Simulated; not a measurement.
# Charge state 0 of N_i (6-fold void) in AlN (F-43m), part 2 of 2

Aim: the structure, spin and electronic states of N_i (6-fold void) in AlN (F-43m) with charge 0. The model is a cell of 54 host atoms with 1 N put in.

Plane-wave PAW DFT, r2SCAN; relaxation and single points of a defect supercell.

So far. Step 2 (Geometry, r2SCAN): Among the atoms that came to bonding distance: N40–N55 1.36 Å (from 1.81).

### Step 3. Levels and charges at this geometry

Level of this step: plane-wave PAW DFT, r2SCAN; single point of a neutral defect supercell on the structure relaxed with r2SCAN.

The relaxed structure is kept and the sampling changed to a 2×2×2 shifted mesh. This run also reports how far each state near the gap is spread, and the spin density at the nuclei.

The sampling is now a 2×2×2 shifted mesh.

Input file q0_M1.point/input.yaml:

```yaml
crystal:
  checkpoint: "../q0_M1.relax.run"
  host: checkpoint
basis:
  ecutwfc: 500
  xc_grid: 2
hamiltonian:
  xc: r2scan
kpoints:
  mp_grid: { grid: [2, 2, 2], shift: [0.5, 0.5, 0.5] }
magnetization:
  spin_polarized: true
  initial_magnetization: 1
  spin_locking: { lock_magnetization: hard }
scf:
  occupations: { method: fermi_dirac, width: 0.01 }
  max_iter: 100
output:
  forces: true
  eigenvalues: true
  charged_corrections:
    epsilon: 4.64
    static_epsilon: 8.52
    defect_position: [0.875, 0.208333, 0.208333]
  eigenstates: { localisation: true }
  populations: true
  efg: {}
checkpoint:
  read: "../q0_M1.relax.run"
  write: "../q0_M1.point.run"
  compress: false
  write_wavefunctions: false
  write_every: 100000
```

On the command line:

```sh
dft run input.yaml --threads 4 --pin off --max-ram 7536MiB --backend cpu --events-out ev --progress --plain --runs-dir out
```

Numbers of over 12 decimals in the logs are rounded to 6 here.

Log:

```text
[...]
crystal.checkpoint: the structure is that of <dir>, a `relax` run, at its step 15: its result, under r2scan at a charge of 0 e; 55 atoms read, 0 with a starting moment; crystal.structure_sha256 for this input is
[...]
Crystal: 55 atoms, lattice volume = 563.217 Å³
Basis set: ecut = 500 eV, 14331 PW (Γ), exchange–correlation on 144×144×144 points (8 copies of the dense FFT grid, shifted against one another)
Bands: 166, of which v1, the nominal top of the filled ones, is band 111 counted from 1 (110 counted from 0)
Symmetry: 1 space group operations
[...]
k-points: 4 of 8 (time reversal used)
[...]
Stability of the state it starts from, as read at its close in the collinear treatment: not read, because the mixer in use, unlike msr1, does not test its closes by its own steps (another_mixer); its run was given moments
Starting moments: Σ|m| = 1 μB on 55 of 55 sites; this step starts from the density that it was given
[...]
SCF iter   9: F=-25447.378266 eV  HF=-25447.378266 eV  |F-HF|=9.68e-10  |Δ(HF+E_count)|=   6.55e-8  Δρ=1.78e-6 (↑1.67e-6 ↓1.78e-6)  dr2=4.27e-8  dr2_τ=6.63e-10  dr2_m=5.61e-10  M=1.000 μB ∫|m|=1.135 μB  ethr=4.52e-11  ⟨swp⟩=13.6  Hψ=6590  notcnv=0
SCF 1 converged in 9 iterations: F = -25447.378266 eV  dr2 = 4.27e-8
[...]
this state was not tested for a lower state beside it, because the mixer in use, unlike msr1, does not test its closes by its own steps (another_mixer; see scf.mixing.algorithm and scf.lower_state_search)
SCF converged after 9 iterations
Magnetization: 1.0000 μB (111.0000 up, 110.0000 down)
Absolute magnetization: 1.1388 μB (∫|ρ↑−ρ↓|, with the PAW one-centre terms)
[...]
Per-site moments (μB) at R_I (Å): [(4.1922026950055315e-6, 0.774580), (0.00596034, 0.764794), (-0.00218792, 0.774374), [... 52 left out ...]
Free energy (F): -25447.378266 eV
[...]
Internal energy: -25447.378266 eV  (E = F + TS)
E sigma→0 (E₀):  -25447.378266 eV
Fermi energy:    9.312347 (↑ 9.766904, ↓ 9.312347) eV
[...]
--- Forces (eV/Å), atoms counted from 1 ---
  atom   1  Al     0.04986945     0.03239049     0.03302271
  atom   2  N     -0.10177651    -0.03273694    -0.05644597
  atom   3  Al     0.06224959     0.00965468     0.00263122
  [... 3 atoms left out ...]
  atom   7  Al     0.01953252     0.03782480     0.05407656
  atom   8  N     -0.03578346    -0.03881479    -0.01635615
  atom   9  Al     0.04184961     0.04517730     0.01351842
  [... 28 atoms left out ...]
  atom  38  N     -0.06248646    -0.06471238    -0.03703636
  [... 1 atom left out ...]
  atom  40  N     -0.18643863    -0.13606505    -0.12282873
  [... 3 atoms left out ...]
  atom  44  N     -0.03573963    -0.07462113    -0.04937388
  atom  45  Al    -0.00830827     0.10653172    -0.04362875
  [... 9 atoms left out ...]
  atom  55  N      0.14447822     0.04477084     0.16725624
  max |Σ_I F_I| component: 5.06e-2 eV/Å
--- PAW observables at the nuclei: V_zz in 10²¹ V/m², potentials from the cell's mean, atoms counted from 1 ---
  [... 2 lines on atoms farther from the defect left out ...]
  atom   2  N  V_zz =    -1.050575   η = 0.4110   by run symmetry: allowed
            electrostatic potential = -516.934087 V   contact ρ = 1409.069436 e/Å³   contact ρ_s (e/Å³): all electrons +0.017462, valence +0.025927
  atom   3  Al V_zz =    -2.350852   η = 0.8374   by run symmetry: allowed
[...]
atom   7  Al V_zz =    -0.648747   η = 0.9495   by run symmetry: allowed
[...]
atom   8  N  V_zz =    +0.208942   η = 0.8285   by run symmetry: allowed
[...]
atom   9  Al V_zz =    +0.647734   η = 0.5631   by run symmetry: allowed
[...]
atom  38  N  V_zz =    -0.265654   η = 0.0716   by run symmetry: allowed
[...]
atom  40  N  V_zz =    +7.744170   η = 0.8789   by run symmetry: allowed
[...]
atom  44  N  V_zz =    -2.242246   η = 0.6099   by run symmetry: allowed
[...]
atom  45  Al V_zz =    +1.383943   η = 0.9588   by run symmetry: allowed
[...]
atom  55  N  V_zz =    -9.685489   η = 0.1730   by run symmetry: allowed
[...]
--- Band table (eV; the first three rows and the last of 8) ---
[...]
[... further k-points left out ...]
--- Löwdin populations: 55 sites ---
  site symbol       q [e]    m [muB]
     0     Al      1.8722    -0.0002
     1      N      6.0645     0.0059
     2     Al      1.8312    -0.0120
  [... 3 atoms left out ...]
     6     Al      1.8518    -0.0024
     7      N      6.0599    -0.0008
     8     Al      1.8542    -0.0026
  [... 28 atoms left out ...]
    37      N      6.0530    -0.0004
  [... 1 atom left out ...]
    39      N      5.6611     0.1855
  [... 3 atoms left out ...]
    43      N      6.0670     0.0338
    44     Al      1.8656    -0.0164
  [... 9 atoms left out ...]
    54      N      5.4923     0.7005
  spilling = 0.008548 (of n_electrons = 221.000000)
```

Wall time 1.7 min (4 threads of Arm Neoverse V1, shared host); peak memory 2.9 GiB; 6.7 min of CPU time.

Under r2SCAN at a 2×2×2 shifted mesh the largest force component on this structure is 0.19 eV/Å, so it isn't at rest in these settings.

From eigenstates.tsv, first k-point; energies on the run's zero. The participation number counts the atoms that a state is spread over, of 55; bands count from 0.

```csv
spin,band,energy (eV),occupation,participation,largest share on,share
down,104,6.488,1.00,29.7,N48,0.06
down,105,6.526,1.00,31.4,N44,0.06
down,106,6.584,1.00,27.5,N52,0.09
down,107,6.736,1.00,31.8,N10,0.05
down,108,6.768,1.00,30.1,N12,0.06
down,109,8.253,1.00,4.5,N55,0.33
down,110,10.096,0.00,3.2,N55,0.53
down,111,11.705,0.00,33.9,Al45,0.10
down,112,11.956,0.00,48.1,Al49,0.04
down,113,12.057,0.00,48.5,Al19,0.03
down,114,12.228,0.00,51.5,Al25,0.03
up,105,6.511,1.00,32.7,N12,0.05
up,106,6.543,1.00,31.6,N12,0.07
up,107,6.725,1.00,31.0,N10,0.06
up,108,6.759,1.00,29.7,N12,0.06
up,109,7.988,1.00,4.4,N55,0.36
up,110,8.040,1.00,4.3,N55,0.39
up,111,11.696,0.00,33.5,Al45,0.10
up,112,11.939,0.00,48.3,Al49,0.03
up,113,12.046,0.00,48.3,Al19,0.03
up,114,12.214,0.00,51.5,Al25,0.03
up,115,12.645,0.00,48.5,Al39,0.03
```

Under r2SCAN at the first k-point of a 2×2×2 shifted mesh, the highest filled state is spin down, spread over 5 of 55 atoms, and the lowest empty one, 1.84 eV above it, is spin down, spread over 3 of 55 atoms.

Valence electrons by atom (Löwdin), nearest atoms first, with the excess over far atoms of the same element, which can also hold differences between inequivalent host sites (the log counts sites from 0):

| atom | distance from the centre (Å) | electrons | excess |
| --- | --- | --- | --- |
| N55 | 1.08 | 5.492 | -0.570 |
| Al7 | 1.80 | 1.852 | -0.017 |
| Al3 | 1.86 | 1.831 | -0.038 |
| N2 | 1.88 | 6.065 | 0.003 |
| N44 | 1.95 | 6.067 | 0.005 |
| Al45 | 2.04 | 1.866 | -0.003 |
| N40 | 2.19 | 5.661 | -0.401 |
| Al9 | 2.80 | 1.854 | -0.015 |

The largest moments in the atoms' spheres: N55 0.33, N40 0.10, N46 0.04, N44 0.03, N52 0.02, N54 0.01 μB.

Contact couplings A = (2/3) μ0 ge μB gN μN ρs / (2S h), for each element's most abundant magnetic isotope:

| atom | isotope | distance from the centre (Å) | contact spin density (e/Å³) | A (MHz) |
| --- | --- | --- | --- | --- |
| Al41 | 27Al | 3.69 | 0.393 | 67.9 |
| Al39 | 27Al | 2.93 | 0.308 | 53.2 |
| N55 | 14N | 1.08 | 0.783 | 37.5 |
| Al45 | 27Al | 2.04 | -0.176 | -30.5 |
| Al3 | 27Al | 1.86 | -0.0744 | -12.9 |
| Al51 | 27Al | 4.24 | 0.0649 | 11.2 |
| N46 | 14N | 2.92 | 0.207 | 9.9 |
| Al49 | 27Al | 3.65 | 0.0529 | 9.1 |
| N40 | 14N | 2.19 | 0.163 | 7.8 |
| N44 | 14N | 1.95 | 0.148 | 7.1 |

From the caveats of place-levels on the r2SCAN run of this state at a 2×2×2 shifted mesh, each cut to its opening words:

- charge 0 (1 μB): flagged: stability check not made

### Step 4. Results

| Quantity | Value |
| --- | --- |
| charge | 0 |
| total moment | 1.00 μB, locked in the input |
| energy gained in the first finished relaxation of this state as set up | 7.09 eV, from the start as set up |
| largest displacement from the places given at the start | 1.08 Å |
| neighbours of N55 | N 1.36, Al 1.74, Al 1.88, Al 2.53, N 2.54, N 2.61, Al 2.65 Å |
| highest filled state at the first k-point | spin down, spread over 5 of 55 atoms |
| lowest empty state at the first k-point | 1.84 eV above it, spin down, spread over 3 of 55 atoms |

At charge 0 the cell relaxes by 7.09 eV from its start (a figure that depends in part on that start) in its first finished relaxation; after the last one (r2SCAN) atoms stand up to 1.08 Å from the places given at the start; at the first k-point the highest filled state is spread over 5 of 55 atoms and the lowest empty one lies 1.84 eV above it. place-levels (r2SCAN) holds charge 0 at 1 μB, and puts (+1/0) at 1.85 eV and (0/−1) at 2.59 eV above the valence top, with a gap of 3.93 eV. The energy fell by 7.087 eV from the randomly displaced start; against the sites as typed, N55 ends farthest off, by 1.08 Å, once the mean shift is taken out. N55 ends 1.08 Å from where it was put, so the defect's name tells the start alone. Keep in mind: r2SCAN makes the gap too small and tends to spread out bound carriers; force components of up to 0.19 eV/Å remain in a run at the final settings.

[Logs are printed without paths, hosts, clocks, repeated set-up lines and the standing remarks that a program may print on its own settings, such as how far it seeks lower states.]

[Hosts, paths, dates, database ids (printed as entryN), source tags and the programs' standing remarks are cut or masked in the printed files.]

[A defect's name tells the site on which it was built; relaxed atoms can leave that site.]

[For some hosts the program warned that the k-mesh of the response run may be too coarse for force constants and the static dielectric constant; such warnings are not shown here.]
